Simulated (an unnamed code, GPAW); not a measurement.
# Cost against accuracy in the optics of HfTe2 (model structure), part 2 of 2

Settings are changed, step by step, from a base run on HfTe2 (model structure). The structure is a model built here, which may or may not match a known phase. The cell is first relaxed with the unnamed code.

GPAW 26.7.0; DFT, PBE, plane-wave PAW (GPAW data sets), scalar-relativistic, RPA, optical limit.

So far. Step 3 (Ground state): There are states at the Fermi level within the smearing, so the occupations stay smeared and the carriers get a Drude term. Step 6 (Carrier damping, 0.01 eV): The strongest peak stays at 5.34 eV.

### 7. Local-field cutoff, 100 eV

The size of the dielectric matrix is changed.

Input file df.py:

```python
from gpaw.response.df import DielectricFunction

df = DielectricFunction('full.gpw', frequencies={'type': 'nonlinear', 'domega0': 0.03, 'omega2': 8},
                        ecut=100,
                        eta=0.15,
                        nbands=54,
                        truncation='2D',
                        rate=0.03,
                        txt='df.txt')
for direction in ['z']:
    df.get_polarizability(xc='RPA', direction=direction, filename=f'df_{direction}.csv')
```

On the command line:

```
$ OMP_NUM_THREADS=1 python df.py
```

Numbers of over 12 decimals in the logs are rounded to 6 here.

Output:

```text
Using integrator: PointIntegrator
NonLinearFrequencyDescriptor(from 0.000 to 81.130 eV, 521 points)
Nonperiodic BCs:  [False False  True]
Using integrator: PointIntegrator
NonLinearFrequencyDescriptor(from 0.000 to 81.130 eV, 521 points)
Nonperiodic BCs:  [False False  True]
Using integrator: PointIntegrator

Calculating chi0 body with:
    Ground state adapter containing:
    Number of spins: 1
    Number of kpoints: 576
    Number of irreducible kpoints: 61
    Number of completely occupied states: 10
    Number of partially occupied states: 13

[...]
Integral kind: spectral function wings

Calculating drude chi0 with:
    Number of frequency points:521
    Plasma frequency decay rate: 0.03 eV

    Ground state adapter containing:
    Number of spins: 1
    Number of kpoints: 576
    Number of irreducible kpoints: 61
    Number of completely occupied states: 10
    Number of partially occupied states: 13

Symmetries of q_c:
    Direct symmetries (Uq -> q): 6
    Indirect symmetries (TUq -> q): 6
In total 12 allowed symmetries.

61 groups of equivalent kpoints. 89.409722% reduction.

Integral kind: intraband
Plasma frequency:
[[1.43+0.j 0.  -0.j 0.  -0.j]
 [0.  -0.j 1.43+0.j 0.  -0.j]
 [0.  -0.j 0.  -0.j 0.  +0.j]]
```

Hardware: 1 thread of Intel Xeon Platinum 8488C (Sapphire Rapids), shared host.

The runs together. Table of Im polarisability per area by photon energy; read off at these points:

```
photon energy (eV)  base run (Å)  local-field cutoff, 100 eV (Å)
               0.5        4.1e-4                          4.1e-4
               1.0        8.5e-4                          8.6e-4
               1.5       0.00162                         0.00164
               2.0       0.00388                         0.00399
               2.5       0.00841                         0.00854
               3.0        0.0145                          0.0149
               3.5        0.0134                          0.0141
               4.0        0.0114                          0.0120
               4.5        0.0162                          0.0170
               5.0        0.0247                          0.0256
               5.5        0.0607                          0.0617
               6.0        0.0554                          0.0566
               6.5        0.0496                          0.0507
               7.0        0.0539                          0.0544
               7.5        0.0867                          0.0870
               8.0        0.0613                          0.0617
               8.5        0.0774                          0.0781
               9.0         0.130                           0.130
               9.5         0.160                           0.161
              10.0         0.192                           0.194
              10.5         0.188                           0.190
              11.0         0.193                           0.195
              11.5         0.253                           0.254
              12.0         0.268                           0.267
              12.5         0.292                           0.293
              13.0         0.300                           0.302
              13.5         0.322                           0.324
              14.0         0.352                           0.352
              14.5         0.417                           0.417
              15.0         0.539                           0.538
              15.5         0.601                           0.599
              16.0         0.790                           0.786
```

### 8. Fewer bands

Transitions reach only as high as the empty bands summed, and the bands left out also lower the static response.

Input file df.py:

```python
from gpaw.response.df import DielectricFunction

df = DielectricFunction('full.gpw', frequencies={'type': 'nonlinear', 'domega0': 0.03, 'omega2': 8},
                        ecut=50,
                        eta=0.15,
                        nbands=26,
                        truncation='2D',
                        rate=0.03,
                        txt='df.txt')
for direction in ['x']:
    df.get_polarizability(xc='RPA', direction=direction, filename=f'df_{direction}.csv')
```

On the command line:

```
$ OMP_NUM_THREADS=1 python df.py
```

Output:

```text
Using integrator: PointIntegrator
NonLinearFrequencyDescriptor(from 0.000 to 72.254 eV, 509 points)
Nonperiodic BCs:  [False False  True]
Using integrator: PointIntegrator
NonLinearFrequencyDescriptor(from 0.000 to 72.254 eV, 509 points)
Nonperiodic BCs:  [False False  True]
Using integrator: PointIntegrator

Calculating chi0 body with:
    Ground state adapter containing:
    Number of spins: 1
    Number of kpoints: 576
    Number of irreducible kpoints: 61
    Number of completely occupied states: 10
    Number of partially occupied states: 13

[...]
Integral kind: spectral function wings

Calculating drude chi0 with:
    Number of frequency points:509
    Plasma frequency decay rate: 0.03 eV

    Ground state adapter containing:
    Number of spins: 1
    Number of kpoints: 576
    Number of irreducible kpoints: 61
    Number of completely occupied states: 10
    Number of partially occupied states: 13

Symmetries of q_c:
    Direct symmetries (Uq -> q): 6
    Indirect symmetries (TUq -> q): 6
In total 12 allowed symmetries.

61 groups of equivalent kpoints. 89.409722% reduction.

Integral kind: intraband
Plasma frequency:
[[1.43+0.j 0.  -0.j 0.  -0.j]
 [0.  -0.j 1.43+0.j 0.  -0.j]
 [0.  -0.j 0.  -0.j 0.  +0.j]]
```

Numbers from this step:

| Item | Value |
| --- | --- |
| strongest absorbance peak | 5.344 eV |
| peak absorbance | 13.96 % |

The runs together. Table of absorbance of the free sheet by photon energy; read off at these points:

```
photon energy (eV)  base run (%)  fewer bands (%)
              0.50          1.38             1.38
              1.00          5.49             5.42
              1.38          12.1             12.1
              1.50          10.2             10.4
              2.00          4.73             4.82
              2.50          3.36             3.40
              3.00          4.04             4.05
              3.50          5.68             5.65
              4.00          8.07             7.98
              4.33          13.4             13.3
              4.50          11.7             11.6
              5.00          11.8             11.7
              5.32          13.9             13.9
              5.37          13.8             13.9
              5.50          12.7             12.8
              5.87          13.4             13.5
              6.00          13.2             13.3
              6.50          9.99                -
              7.00          10.5                -
              7.50         10.00                -
              8.00          9.66                -
              8.50          8.16                -
              9.00          7.07                -
              9.50          7.27                -
             10.00          6.86                -
             10.50          6.42                -
             11.00          5.71                -
             11.50          5.26                -
             12.00          5.23                -
             12.50          4.74                -
             13.00          4.82                -
             13.50          4.79                -
             14.00          3.33                -
             14.50          3.15                -
             15.00          3.15                -
             15.50          3.47                -
             16.00          3.16                -
```

### 9. Coarser mesh, 12×12×1

The spectrum is a sum over the zone, so the mesh is the first thing to converge.

This step: DFT, PBE, plane-wave PAW (GPAW data sets), scalar-relativistic, bands at fixed density (GPAW 26.7.0).

Input file nscf.py:

```python
from ase.dft.bandgap import bandgap
from gpaw import GPAW, FermiDirac

calc = GPAW('gs.gpw').fixed_density(kpts={'size': (12, 12, 1), 'gamma': True}, nbands=60, convergence={'bands': 54},
                                    occupations=FermiDirac(0.05), txt='nscf.txt')
print('gap (eV)', bandgap(calc, output=None)[0])
print('direct gap (eV)', bandgap(calc, direct=True, output=None)[0])
print('top band over the Fermi level (eV)', min(calc.get_eigenvalues(kpt=k)[53] for k in range(len(calc.get_ibz_k_points()))) - calc.get_fermi_level())
calc.write('full.gpw', mode='all')
```

On the command line:

```
$ OMP_NUM_THREADS=1 python nscf.py
```

Output:

```text
Diagonalizing LCAO Hamiltonian
Converting LCAO to pw mode
convergence criteria:
- Maximum integral of absolute [eigenst]ate change: 4e-08 eV^2 / valence electron
maximum number of iterations: 150

SCF iterations
|iter     |      energy | eigst |  dens |
|iter:   1||             | +3.49 |       |
|iter:   2||             | +2.16 |       |
|iter:   3||             | +1.23 |       |
[...]
|iter:  13||             | -6.59 |       |
|iter:  14||             | -7.15 |       |
|iter:  15||             | -7.47c|       |
SCF steps: 15
  __  _  _
 | _ |_)|_||  |
 |__||  | ||/\| - 26.7.0

Versions:
  Python: 3.12.14
  ASE:    3.29.0
  Numpy:  2.5.5
  Scipy:  1.18.1
  Libxc:  7.0.0

Input parameters:
  mode=PW(ecut=400.0),
  convergence={'bands': 54},
  gpts=array([20, 20, 90]),
  kpts=MonkhorstPack(size=(12, 12, 1), gamma=True),
  maxiter=150,
  nbands=60,
  occupations=Occupations(name='fermi-dirac', width=0.05, fixmagmom=False),
  parallel={},
  xc=XC(name='PBE')

--- standard output ---
gap (eV) 0.0
direct gap (eV) 0.0
top band over the Fermi level (eV) 16.455601
```

### 10. Dielectric function on the coarser mesh, 12×12×1

This step: DFT, PBE, plane-wave PAW (GPAW data sets), scalar-relativistic, RPA, optical limit (GPAW 26.7.0).

df.py: that of step 8 with these lines changed.

```diff
@@ -5,3 +5,3 @@
                         eta=0.15,
-                        nbands=26,
+                        nbands=54,
                         truncation='2D',
```

On the command line:

```
$ OMP_NUM_THREADS=1 python df.py
```

Output:

```text
Using integrator: PointIntegrator
NonLinearFrequencyDescriptor(from 0.000 to 81.130 eV, 521 points)
Nonperiodic BCs:  [False False  True]
Using integrator: PointIntegrator
NonLinearFrequencyDescriptor(from 0.000 to 81.130 eV, 521 points)
Nonperiodic BCs:  [False False  True]
Using integrator: PointIntegrator

Calculating chi0 body with:
    Ground state adapter containing:
    Number of spins: 1
    Number of kpoints: 144
    Number of irreducible kpoints: 19
    Number of completely occupied states: 10
    Number of partially occupied states: 13

[...]
Integral kind: spectral function wings

Calculating drude chi0 with:
    Number of frequency points:521
    Plasma frequency decay rate: 0.03 eV

    Ground state adapter containing:
    Number of spins: 1
    Number of kpoints: 144
    Number of irreducible kpoints: 19
    Number of completely occupied states: 10
    Number of partially occupied states: 13

Symmetries of q_c:
    Direct symmetries (Uq -> q): 6
    Indirect symmetries (TUq -> q): 6
In total 12 allowed symmetries.

19 groups of equivalent kpoints. 86.805556% reduction.

Integral kind: intraband
Plasma frequency:
[[1.11-0.j 0.  +0.j 0.  -0.j]
 [0.  +0.j 1.11-0.j 0.  +0.j]
 [0.  -0.j 0.  +0.j 0.  +0.j]]
```

The sum runs over mesh points 0.15 Å⁻¹ apart with no interpolation, so peaks are partly noise of the mesh, and the Drude plasma energy, a sum over the Fermi surface, isn't converged.

The absorbance of the free sheet has structure finer than the step of the table below, so its rows give means over 0.5 eV, whole bins alone (the curve runs from 0.305 to 16.4 eV). Peaks (eV: height): base run 1.38: 12.1, 4.33: 13.4, 5.32: 13.9; dielectric function on the coarser mesh, 12×12×1 1.21: 13.6, 4.52: 12.6, 5.87: 14.0.

The runs together. Table of absorbance of the free sheet by photon energy; means over each step:

```
photon energy (eV)  base run (%)  dielectric function on the coarser mesh, 12×12×1 (%)
               1.0          5.94                                                  8.21
               1.5          9.40                                                  7.26
               2.0          4.41                                                  5.06
               2.5          3.45                                                  3.38
               3.0          3.99                                                  3.97
               3.5          5.69                                                  5.68
               4.0          8.77                                                  8.91
               4.5          11.8                                                  12.0
               5.0          11.9                                                  11.8
               5.5          13.0                                                  12.9
               6.0          12.8                                                  12.7
               6.5          10.3                                                  10.4
               7.0          10.5                                                  10.7
               7.5          10.1                                                  9.86
               8.0          9.66                                                  9.81
               8.5          8.22                                                  8.27
               9.0          7.28                                                  7.34
               9.5          7.25                                                  7.06
              10.0          6.82                                                  6.92
              10.5          6.30                                                  6.42
              11.0          5.62                                                  5.46
              11.5          5.25                                                  5.43
              12.0          5.15                                                  5.06
              12.5          4.78                                                  4.84
              13.0          4.83                                                  4.82
              13.5          4.64                                                  4.59
              14.0          3.44                                                  3.50
              14.5          3.14                                                  3.05
              15.0          3.17                                                  3.24
              15.5          3.46                                                  3.47
              16.0          3.18                                                  3.14
```

### 11. What came out

```json
{
  "strongest absorbance peak": "5.34 eV",
  "peak absorbance": "13.9 %"
}
```

In words: In the base run the highest peak of the absorbance, the carriers’ rise at the lowest energies apart, is 13.9 % of normally incident light, at 5.34 eV (E ∥ x, up to 16 eV). The carriers' damping of 0.03 eV is typed, not computed; it shapes the response at the lowest energies. Spin-orbit coupling is left out although heavy atoms are present. The sum runs over mesh points, so small or evenly spaced maxima can still be ripples of the mesh. The curves end at 16 eV, about where the summed bands run out. GPAW gives the polarisability directly, with the Coulomb interaction cut off across the sheet. In this version of GPAW the matrix elements of the optical limit are incomplete, which can lower ε − 1 by up to a tenth where first-row anions or d states rule, and shift it by more in d metals. GPAW's carrier term has the form −ωp²/(ω + i·rate)², which damps like twice the rate and fails at low energy, so the curves leave the lowest energies out.

[Machine, clock and banner lines and Python warnings are left out of the logs.]

[Logs are printed without paths, hosts, clocks, repeated set-up lines and the standing remarks that a program may print on its own settings, such as how far it seeks lower states.]

[Hosts, paths, dates, database ids (printed as entryN), source tags and the programs' standing remarks are cut or masked in the printed files.]
